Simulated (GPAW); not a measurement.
# The (100) face of wurtzite AlN (16-atom slab): surface electronic structure

How far below the vacuum do the levels of the (100) face of wurtzite AlN (16-atom slab) lie, and where along the normal do they sit?

Program: GPAW 26.7.0. Level of theory: DFT, PBEsol, PAW datasets of GPAW, plane waves, scalar-relativistic. Results are calculated unless marked as measured.

## (1) Set-up

The cell holds 16 atoms: 8 Al and 8 N. Its edges and angles: a = 3.113 Å, b = 4.981 Å, c = 21.986 Å, α = 90.0°, β = 90.0°, γ = 90.0°. It derives from AlN. How the cell was made: stoichiometric; both faces alike; atoms in the cell: 16. Regions: L1, 2 atoms (1 N and 1 Al); L2, 2 atoms (1 N and 1 Al); L3, 2 atoms (1 Al and 1 N); mid, 4 atoms (2 Al and 2 N); rest, 6 atoms (3 Al and 3 N). Vacuum lies along c.

Structure file:

```xyz
16
Lattice="3.1130 0.0000 0.0000 0.0000 4.9810 0.0000 0.0000 0.0000 21.9865" Properties=species:S:1:pos:R:3
Al    3.1130    2.4905   15.4865
N     3.1130    0.5977   15.4865
Al    1.5565    0.0000   14.5878
N     1.5565    3.0882   14.5878
N     1.5565    0.5977   12.7905
Al    1.5565    2.4905   12.7905
Al    3.1130    0.0000   11.8919
N     3.1130    3.0882   11.8919
Al    3.1130    2.4905   10.0946
N     3.1130    0.5977   10.0946
Al    1.5565    0.0000    9.1959
N     1.5565    3.0882    9.1959
Al    1.5565    2.4905    7.3986
N     1.5565    0.5977    7.3986
N     3.1130    3.0882    6.5000
Al    3.1130    0.0000    6.5000
```

## (2) Relaxing the atoms

Levels and vacuum steps follow bond lengths, so the atoms are relaxed first. 8 atoms are held to stand for the bulk.

The input, run.py:

```python
import json
import numpy as np
from ase import Atoms
from ase.parallel import paropen
from gpaw import GPAW, PW, FermiDirac, Mixer, MixerDif, setup_paths
from ase.constraints import FixAtoms
from ase.optimize import BFGS

setup_paths.insert(0, '.')
atoms = Atoms(['Al', 'N', 'Al', 'N', 'N', 'Al', 'Al', 'N', 'Al', 'N', 'Al', 'N', 'Al', 'N', 'N', 'Al'],
              cell=[[3.113, 0.0, 0.0], [0.0, 4.981, 0.0], [0.0, 0.0, 21.986457]],
              scaled_positions=[[1.0, 0.5, 0.704363], [1.0, 0.12, 0.704363], [0.5, 0.0, 0.663491], [0.5, 0.62, 0.663491], [0.5, 0.12, 0.581745], [0.5, 0.5, 0.581745], [1.0, 0.0, 0.540873], [1.0, 0.62, 0.540873], [1.0, 0.5, 0.459127], [1.0, 0.12, 0.459127], [0.5, 0.0, 0.418255], [0.5, 0.62, 0.418255], [0.5, 0.5, 0.336509], [0.5, 0.12, 0.336509], [1.0, 0.62, 0.295637], [1.0, 0.0, 0.295637]],
              pbc=(True, True, True))
params = dict(mode=PW(500),
              xc='PBEsol',
              kpts={'size': (8, 4, 1), 'gamma': True},
              occupations=FermiDirac(0.02),
              nbands=-13,
              maxiter=200,
              txt='gs.txt',
              mixer=Mixer(0.05, 8, 80))
atoms.set_constraint(FixAtoms([4, 5, 6, 7, 8, 9, 10, 11]))
atoms.calc = calc = GPAW(**params)
opt = BFGS(atoms, trajectory='relax.traj', logfile='relax.log')
done = opt.run(fmax=0.03, steps=45)
atoms.get_potential_energy()
ef = calc.get_fermi_level()
nk, ns = len(calc.get_ibz_k_points()), calc.get_number_of_spins()
out = dict(free=atoms.get_potential_energy(force_consistent=True), ef=ef, nel=calc.get_number_of_electrons(), cell=atoms.cell[:], frac=atoms.get_scaled_positions(wrap=False),
           eig=[[calc.get_eigenvalues(k, s) for k in range(nk)] for s in range(ns)], forces=atoms.get_forces(apply_constraint=False), done=bool(done))
out['v'] = calc.get_electrostatic_potential().mean(axis=(0, 1))
with paropen('out.json', 'w') as f:
    json.dump(out, f, default=lambda a: a.tolist())
```

Run with:

```sh
$ gpaw-setup -f PBEsol Al > setup.log
$ gpaw-setup -f PBEsol N > setup.log
$ OMP_NUM_THREADS=1 mpirun -n 4 gpaw python run.py > run.log
```

Planned after this: layer-resolved bands, DOS and potential. Settings of the main run: cutoff 500 eV, 8×6×1 k-mesh, Fermi-Dirac occupations, smearing width 0.02 eV, gpaw pw, DOS method Gaussian, spectral half width 0.15 eV, supercell matrix ([1, 0, 0], [0, 1, 0], [0, 0, 1]), primitive lattice ([3.113, 0.0, 0.0], [0.0, 4.981, 0.0], [0.0, 0.0, 21.986457]) Å, weights of the smooth orbitals' Fourier coefficients, renormalised.

What does the calculation give for the ionisation potential and electron affinity (Kohn–Sham)?

The valence top of the (100) face of wurtzite AlN (16-atom slab) lies 5.68 eV below the vacuum and the lowest empty level 3.10 eV. The gap on the path is indirect, from a point between X and Γ to Γ. 2 levels of weight over 0.3 between −3.0 and 3.0 eV at the labelled points keep to the outer layers (over 36 % in the top region, under 6 % in the middle), as surface states do (in so thin a slab a quantum-well level with a node in the middle can look the same); of these the nearest to the zero is at -0.18 eV (X).

| Quantity | Value |
| --- | --- |
| ionisation potential | 5.68 eV |
| electron affinity (Kohn–Sham) | 3.10 eV |
| states held at the top | -0.18 eV at X (47 % on each face); -2.12 eV at X (47 % on each face) |

The slab's own atoms span 9.0 Å, so bulk bands appear as a few quantum-well levels, and states of the two faces can mix. The affinity uses the Kohn–Sham gap, which is too small, so the true affinity is lower and the true ionisation potential usually higher.

Wall times of the underlying runs (GPAW, PBEsol, AlN, 16 atoms, cutoff 500 eV), all on 4 MPI ranks of Arm Neoverse V2, shared host:

| run | k-mesh | wall time |
| --- | --- | --- |
| relaxation | 8×4×1 | 8.7 min |
| SCF and bands | 8×6×1 | 3.5 min |

[Logs are printed without paths, hosts, clocks, repeated set-up lines and the standing remarks that a program may print on its own settings, such as how far it seeks lower states.]

[Hosts, paths, dates, database ids (printed as entryN), source tags and the programs' standing remarks are cut or masked in the printed files.]

[Maps of the electrostatic potential energy from the unnamed code leave out the sawtooth potential of an applied field or a dipole correction, so their vacuum need not be flat; work functions include it.]
